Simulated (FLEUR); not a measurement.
# Collinear magnetic orders of GdS with FLEUR, part 2 of 3

Does GdS prefer parallel or opposed moments?

FLEUR MaX-R8.1; PBE with U = 6 eV on Gd f; all-electron FLAPW, Dirac cores, scalar-relativistic bands.

So far, largest spin moment in the muffin-tin sphere (μB): step 2 (run 1 (ferro +)) 7.14.

## Step 3: Run 2 (antiferro q=(0,0,1/2) +-)

An opposed order shows whether neighbours prefer unlike signs.

This order needs a doubled cell of 4 atoms. The mesh is halved along the doubled vector, so that both cells sample the same points. The k list default-1 (kpts.xml, not shown) is a Γ-centred 8×8×4 mesh.

inp.xml

```
<?xml version="1.0" encoding="UTF-8" standalone="no"?>
<fleurInput fleurInputVersion="0.39">
   <comment>
      GdS
   </comment>
   <calculationSetup>
      <cutoffs Kmax="3.69" Gmax="11.1" GmaxXC="11.1" numbands="0"/>
      <scfLoop itmax="120" minDistance="0.0001" maxIterBroyd="15" imix="Anderson" alpha="0.05" precondParam="0.0" spinf="2.0" sdNocoIR="T"/>
      <coreElectrons ctail="T" frcor="F" kcrel="0" coretail_lmax="0"/>
      <xcFunctional name="pbe" relativisticCorrections="F"/>
      <magnetism jspins="2"/>
      <soc l_soc="F" theta="0.0" phi="0.0" spav="F"/>
      <expertModes spex="0" secvar="F"/>
      <geometryOptimization l_f="F" forcealpha="1.0" forcemix="BFGS" epsdisp="0.00001" epsforce="0.00001"/>
      <ldaU l_linMix="F" mixParam="0.05" spinf="1.0"/>
   </calculationSetup>
   <cell>
      <bzIntegration valenceElectrons="48.0" mode="hist" fermiSmearingEnergy="0.00183747">
         <kPointListSelection listName="default-1"/>
         <xi:include xmlns:xi="http://www.w3.org/2001/XInclude" href="kpts.xml"> </xi:include>
      </bzIntegration>
      <xi:include xmlns:xi="http://www.w3.org/2001/XInclude" href="sym.xml"> </xi:include>
      <bulkLattice scale="1.0">
         <bravaisMatrix>
            <row-1>    0.0000000000000000     5.2829153233779733     5.2829153233779733</row-1>
            <row-2>    5.2829153233779733     0.0000000000000000     5.2829153233779733</row-2>
            <row-3>   10.5658306467559466    10.5658306467559466     0.0000000000000000</row-3>
         </bravaisMatrix>
      </bulkLattice>
   </cell>
   <atomSpecies>
      <species name="Gadolinium7.000" element="Gd" atomicNumber="64">
         <mtSphere radius="2.8" gridPoints="925" logIncrement="0.014"/>
         <atomicCutoffs lmax="10" lnonsphr="8"/>
         <electronConfig flipSpins="F">
            <coreConfig>(1s1/2) (2s1/2) (2p1/2) (2p3/2) (3s1/2) (3p1/2) (3p3/2) (4s1/2) (3d3/2) (3d5/2) (4p1/2) (4p3/2) (4d3/2) (4d5/2)</coreConfig>
            <valenceConfig>(5s1/2) (5p1/2) (5p3/2) (6s1/2) (4f5/2) (4f7/2) (5d3/2) (5d5/2)</valenceConfig>
            <stateOccupation state="(4f5/2)" spinUp="2.5" spinDown="0.5"/>
            <stateOccupation state="(4f7/2)" spinUp="4.0" spinDown="0.0"/>
            <stateOccupation state="(5d3/2)" spinUp="0.4" spinDown="0.0"/>
            <stateOccupation state="(5d5/2)" spinUp="0.6" spinDown="0.0"/>
         </electronConfig>
         <energyParameters s="6" p="6" d="5" f="4"/>
         <ldaU l="3" U="6.0" J="0.0" l_amf="F"/>
         <lo type="SCLO" l="0" n="5" eDeriv="0"/>
         <lo type="SCLO" l="1" n="5" eDeriv="0"/>
      </species>
      <species name="Gadolinium-7.000" element="Gd" atomicNumber="64">
         <mtSphere radius="2.8" gridPoints="925" logIncrement="0.014"/>
         <atomicCutoffs lmax="10" lnonsphr="8"/>
         <electronConfig flipSpins="F">
            <coreConfig>(1s1/2) (2s1/2) (2p1/2) (2p3/2) (3s1/2) (3p1/2) (3p3/2) (4s1/2) (3d3/2) (3d5/2) (4p1/2) (4p3/2) (4d3/2) (4d5/2)</coreConfig>
            <valenceConfig>(5s1/2) (5p1/2) (5p3/2) (6s1/2) (4f5/2) (4f7/2) (5d3/2) (5d5/2)</valenceConfig>
            <stateOccupation state="(4f5/2)" spinUp="0.5" spinDown="2.5"/>
            <stateOccupation state="(4f7/2)" spinUp="0.0" spinDown="4.0"/>
            <stateOccupation state="(5d3/2)" spinUp="0.0" spinDown="0.4"/>
            <stateOccupation state="(5d5/2)" spinUp="0.0" spinDown="0.6"/>
         </electronConfig>
         <energyParameters s="6" p="6" d="5" f="4"/>
         <ldaU l="3" U="6.0" J="0.0" l_amf="F"/>
         <lo type="SCLO" l="0" n="5" eDeriv="0"/>
         <lo type="SCLO" l="1" n="5" eDeriv="0"/>
      </species>
      <species name="Sulfur (S)" element="S" atomicNumber="16">
         <mtSphere radius="2.03" gridPoints="671" logIncrement="0.017"/>
         <atomicCutoffs lmax="8" lnonsphr="6"/>
         <electronConfig flipSpins="F">
            <coreConfig>(1s1/2) (2s1/2) (2p1/2) (2p3/2)</coreConfig>
            <valenceConfig>(3s1/2) (3p1/2) (3p3/2)</valenceConfig>
            <stateOccupation state="(3p1/2)" spinUp="0.666667" spinDown="0.666667"/>
            <stateOccupation state="(3p3/2)" spinUp="1.333333" spinDown="1.333333"/>
         </electronConfig>
         <energyParameters s="3" p="3" d="3" f="4"/>
      </species>
   </atomSpecies>
   <atomGroups>
      <atomGroup species="Gadolinium7.000">
         <relPos label="                   1">.0000000000 .0000000000 .0000000000</relPos>
         <force calculate="T" relaxXYZ="TTT"/>
      </atomGroup>
      <atomGroup species="Gadolinium-7.000">
         <relPos label="                   2">.0000000000 .0000000000 1.000/2.000</relPos>
         <force calculate="T" relaxXYZ="TTT"/>
      </atomGroup>
      <atomGroup species="Sulfur (S)">
         <relPos label="                   3">1.000/2.000 1.000/2.000 1.000/4.000</relPos>
         <relPos label="                   4">1.000/2.000 1.000/2.000 -1.000/4.000</relPos>
         <force calculate="T" relaxXYZ="TTT"/>
      </atomGroup>
   </atomGroups>
   <output dos="F" band="F" slice="F">
      <bandDOS minEnergy="-.5*Htr" maxEnergy="0.5*Htr" sigma="0.015" storeEVData="T"/>
      <plotting iplot="0" polar="F">
         <plot TwoD="T" vec1="  1.0  0.0  0.0" vec2="  0.0  1.0  0.0" vec3="  0.0  0.0  1.0" zero="  0.0  0.0  0.0" file="plot"/>
      </plotting>
      <moessbauerParams electricFieldGradient="F" isomerShift="F" coreHyperfine="F" valenceHyperfine="F"/>
   </output>
</fleurInput>
```

crystal.txt

```
GdS
&input film=F cartesian=F /
0.00000000000  2.79559839630  2.79559839630
2.79559839630  0.00000000000  2.79559839630
5.59119679260  5.59119679260  0.00000000000
1.8897261246
1.0 1.0 1.0

4
64 0.00000000000  0.00000000000  0.00000000000 : 7.000
64 0.00000000000  0.00000000000  0.50000000000 : -7.000
16 0.50000000000  0.50000000000  0.25000000000
16 0.50000000000  0.50000000000  0.75000000000

&kpt div1=8 div2=8 div3=4 gamma=T /
```

The run is started by

```bash
> OMP_NUM_THREADS=1 inpgen -f crystal.txt > inpgen.log  # inp.xml is then edited as shown
> OMP_NUM_THREADS=1 mpirun -n 4 fleur_MPI > fleur.log
```

Log:

```text
[banner, memory and clock lines left out]
Welcome to FLEUR        (www.flapw.de)
      MaX-Release 8.1          (www.max-centre.eu)

 ========== k-point set info ==========
 Selected k-point list: default-1
 k-point list type: mesh
 0 x 0 x 0
 Number of k points: 80

 ------------Calculation Setup---------------------------
 Number of PE/node        :            4
 Number of OMP-threads    :            1
 k-points in parallel     :            4
 pe's per k-point         :            1
 No of k-point loops      :           20
 Eigenvalue solver        :       lapack
 Number of basis functions:          542
 Approximate size of matrices (H+S) per k-point:         0.004 GB
 Iteration:     1   Distance:      23.68240474 me/bohr^3
 Iteration:     2   Distance:      22.63519277 me/bohr^3
 Iteration:     3   Distance:       7.19824187 me/bohr^3
 Iteration:     4   Distance:       3.69503463 me/bohr^3
 Iteration:     5   Distance:       1.41974578 me/bohr^3
 Iteration:     6   Distance:       0.26767578 me/bohr^3
 Iteration:     7   Distance:       0.22736328 me/bohr^3
 Iteration:     8   Distance:       0.07235040 me/bohr^3
 Iteration:     9   Distance:       0.03267913 me/bohr^3
 Iteration:    10   Distance:       0.01504960 me/bohr^3
 Iteration:    11   Distance:       0.00305634 me/bohr^3
 Iteration:    12   Distance:       0.00273077 me/bohr^3
 Iteration:    13   Distance:       0.00053590 me/bohr^3
 Iteration:    14   Distance:       0.00016741 me/bohr^3
 Iteration:    15   Distance:       0.00006795 me/bohr^3

 ********************************************************************
 Run finished successfully
 Stop message:
   all done
 ********************************************************************

--- out.xml (last complete iteration) ---
<iteration numberForCurrentRun="   15" overallNumber="   15">
         [... left out ...]
         <bandgap value="0.0000000338" units="eV"/>
         <sumValenceSingleParticleEnergies value="-6.9248029789" units="Htr"/>
         <FermiEnergy value="0.3822176475" units="Htr"/>
         <valenceDensity>
            <mtCharges spin="1">
               <mtCharge atomType="1" total="11.6342342" s="1.0696061" p="3.0005939" d="0.5700674" f="6.9875736"/>
               <mtCharge atomType="2" total="4.4744688" s="1.0579686" p="2.9743567" d="0.3739331" f="0.0616745"/>
               <mtCharge atomType="3" total="2.0393098" s="0.6899499" p="1.3219727" d="0.0261062" f="0.0010736"/>
            </mtCharges>
            <mtCharges spin="2">
               <mtCharge atomType="1" total="4.4744689" s="1.0579686" p="2.9743567" d="0.3739332" f="0.0616745"/>
               <mtCharge atomType="2" total="11.6342341" s="1.0696061" p="3.0005939" d="0.5700673" f="6.9875736"/>
               <mtCharge atomType="3" total="2.0393098" s="0.6899499" p="1.3219727" d="0.0261062" f="0.0010736"/>
            </mtCharges>
            <spinDependentCharge spin="1" total="24.0000000" interstitial="3.8126773" mtSpheres="20.1873228"/>
            <spinDependentCharge spin="2" total="24.0000000" interstitial="3.8126773" mtSpheres="20.1873227"/>
            <totalCharge value="48.0000000000"/>
         </valenceDensity>
         [... left out ...]
         <magneticMomentsInMTSpheres units="muBohr">
            <globalMagMoment atomType="1" vec="0.00000   0.00000   7.15977"/>
            <localMagMoment atomType="1" vec="0.00000   0.00000   7.15977"/>
            <globalMagMoment atomType="2" vec="0.00000   0.00000  -7.15977"/>
            <localMagMoment atomType="2" vec="0.00000   0.00000  -7.15977"/>
            <globalMagMoment atomType="3" vec="0.00000   0.00000   0.00000"/>
            <localMagMoment atomType="3" vec="0.00000   0.00000   0.00000"/>
         </magneticMomentsInMTSpheres>
         [... left out ...]
         <totalEnergy value="   -23359.7941666259" units="Htr">
            <sumOfEigenvalues value="   -14325.3719037977">
               <coreElectrons value="-14318.4471008187"/>
               <valenceElectrons value="-6.9248029789"/>
            </sumOfEigenvalues>
            <densityCoulombPotentialIntegral value="-39009.2221517609"/>
            <densityEffectivePotentialIntegral value="-39730.4395304812"/>
            <chargeDenXCDenIntegral value="-552.3216452565"/>
            <FockExchangeEnergyValence value="0.0000000000"/>
            <FockExchangeEnergyCore value="0.0000000000"/>
         [... left out ...]
            <dftUCorrection value="-1.5381555794"/>
            <tkbTimesEntropy value="0.0006131844"/>
            <freeEnergy value="-23359.7947798103"/>
            <extrapolationTo0K value="-23359.7944732181"/>
         </totalEnergy>
         [... left out ...]
         <ldaUDensityMatrixConvergence>
            <distance spin="1" distance="0.000002"/>
            <distance spin="2" distance="0.000002"/>
         </ldaUDensityMatrixConvergence>
         <densityConvergence units="me/bohr^3">
            <chargeDensity spin="1" distance="0.0000467896"/>
            <chargeDensity spin="2" distance="0.0000462706"/>
            <overallChargeDensity distance="0.0000635886"/>
            <spinDensity distance="0.0000679482"/>
         </densityConvergence>
      </iteration>
```

The job ended after 90 s (4 MPI ranks of Intel Xeon Platinum 8488C (Sapphire Rapids), shared host; peak memory 0.47 GiB).

Spin moment in the muffin-tin sphere by atom:

| atom | spin moment in the muffin-tin sphere (μB) |
| --- | --- |
| Gd1 | 7.16 |
| Gd2 | -7.16 |
| S3 | 0.00 |
| S4 | 0.00 |

Read from the output:

```
free energy                                                       : -635652.3984 eV
program's band gap on this mesh (in a metal only a level spacing) : 3.38e-8 eV
magnetization                                                     : 0 μB
final state                                                       : antiferromagnetic
```

It lies 17.0 meV a seeded atom under the first start, and its largest moment is 7.16 μB against 7.14 μB.

## Step 4: Order 3, typed as antiferro q=(0,1/2,1/2) +-

Another pattern of signs weighs the neighbour shells otherwise.

This order needs a doubled cell of 4 atoms. The mesh is halved along the doubled vector, so that both cells sample the same points. The k list default-1 (kpts.xml, not shown) is a Γ-centred 8×4×8 mesh.

Edit inp.xml of step 3 so:

```diff
@@ -25,4 +25,4 @@
             <row-1>    0.0000000000000000     5.2829153233779733     5.2829153233779733</row-1>
-            <row-2>    5.2829153233779733     0.0000000000000000     5.2829153233779733</row-2>
-            <row-3>   10.5658306467559466    10.5658306467559466     0.0000000000000000</row-3>
+            <row-2>   10.5658306467559466     0.0000000000000000    10.5658306467559466</row-2>
+            <row-3>   10.5658306467559466     5.2829153233779733     5.2829153233779733</row-3>
          </bravaisMatrix>
@@ -81,3 +81,3 @@
       <atomGroup species="Gadolinium-7.000">
-         <relPos label="                   2">.0000000000 .0000000000 1.000/2.000</relPos>
+         <relPos label="                   2">.0000000000 1.000/2.000 .0000000000</relPos>
          <force calculate="T" relaxXYZ="TTT"/>
@@ -85,4 +85,7 @@
       <atomGroup species="Sulfur (S)">
-         <relPos label="                   3">1.000/2.000 1.000/2.000 1.000/4.000</relPos>
-         <relPos label="                   4">1.000/2.000 1.000/2.000 -1.000/4.000</relPos>
+         <relPos label="                   3">1.000/2.000 .0000000000 1.000/2.000</relPos>
+         <force calculate="T" relaxXYZ="TTT"/>
+      </atomGroup>
+      <atomGroup species="Sulfur (S)">
+         <relPos label="                   4">1.000/2.000 1.000/2.000 1.000/2.000</relPos>
          <force calculate="T" relaxXYZ="TTT"/>
```

crystal.txt

```
GdS
&input film=F cartesian=F /
0.00000000000  2.79559839630  2.79559839630
5.59119679260  0.00000000000  5.59119679260
5.59119679260  2.79559839630  2.79559839630
1.8897261246
1.0 1.0 1.0

4
64 0.00000000000  0.00000000000  0.00000000000 : 7.000
64 0.00000000000  0.50000000000  0.00000000000 : -7.000
16 0.50000000000  0.00000000000  0.50000000000
16 0.50000000000  0.50000000000  0.50000000000

&kpt div1=8 div2=4 div3=8 gamma=T /
```

Log:

```text
[banner, memory and clock lines left out]
Welcome to FLEUR        (www.flapw.de)
      MaX-Release 8.1          (www.max-centre.eu)

 ========== k-point set info ==========
 Selected k-point list: default-1
 k-point list type: mesh
 0 x 0 x 0
 Number of k points: 80

 [... set-up left out ...]
 Iteration:     1   Distance:      23.65857291 me/bohr^3
 Iteration:     2   Distance:      22.61518205 me/bohr^3
 Iteration:     3   Distance:       7.23982437 me/bohr^3
 Iteration:     4   Distance:       3.80222516 me/bohr^3
 Iteration:     5   Distance:       1.42044669 me/bohr^3
[...]
[... left out ...]
            <freeEnergy value="-23359.7934969524"/>
            <extrapolationTo0K value="-23359.7931775781"/>
         </totalEnergy>
         [... left out ...]
         <ldaUDensityMatrixConvergence>
            <distance spin="1" distance="0.000002"/>
            <distance spin="2" distance="0.000002"/>
         </ldaUDensityMatrixConvergence>
         <densityConvergence units="me/bohr^3">
            <chargeDensity spin="1" distance="0.0000514518"/>
            <chargeDensity spin="2" distance="0.0000514523"/>
            <overallChargeDensity distance="0.0000662216"/>
            <spinDensity distance="0.0000787653"/>
         </densityConvergence>
      </iteration>
```

Run time: 1.7 min. Hardware: 4 MPI ranks; peak memory 0.49 GiB.

Spin moment in the muffin-tin sphere by atom:

| atom | spin moment in the muffin-tin sphere (μB) |
| --- | --- |
| Gd1 | 7.11 |
| Gd2 | -7.11 |
| S3 | 0.01 |
| S4 | -0.01 |

Numbers from this step:

```
free energy                                                       : -635652.3635 eV
program's band gap on this mesh (in a metal only a level spacing) : 3.55e-7 eV
magnetization                                                     : 0 μB
final state                                                       : antiferromagnetic
```

It lies 0.424 meV a seeded atom over the first start, and its largest moment is 7.11 μB against 7.14 μB.

(Part 2 of 3 ends here.)

[Logs and program files are shortened in this print: banners, set-up blocks, solver, clock and traceback lines can be left out without a mark of their own.]

[Logs are printed without paths, hosts, clocks, repeated set-up lines and the standing remarks that a program may print on its own settings, such as how far it seeks lower states.]

[Hosts, paths, dates, database ids (printed as entryN), source tags and the programs' standing remarks are cut or masked in the printed files.]

[Where a cell is said to come from a database of computed structures, the database is the Materials Project.]
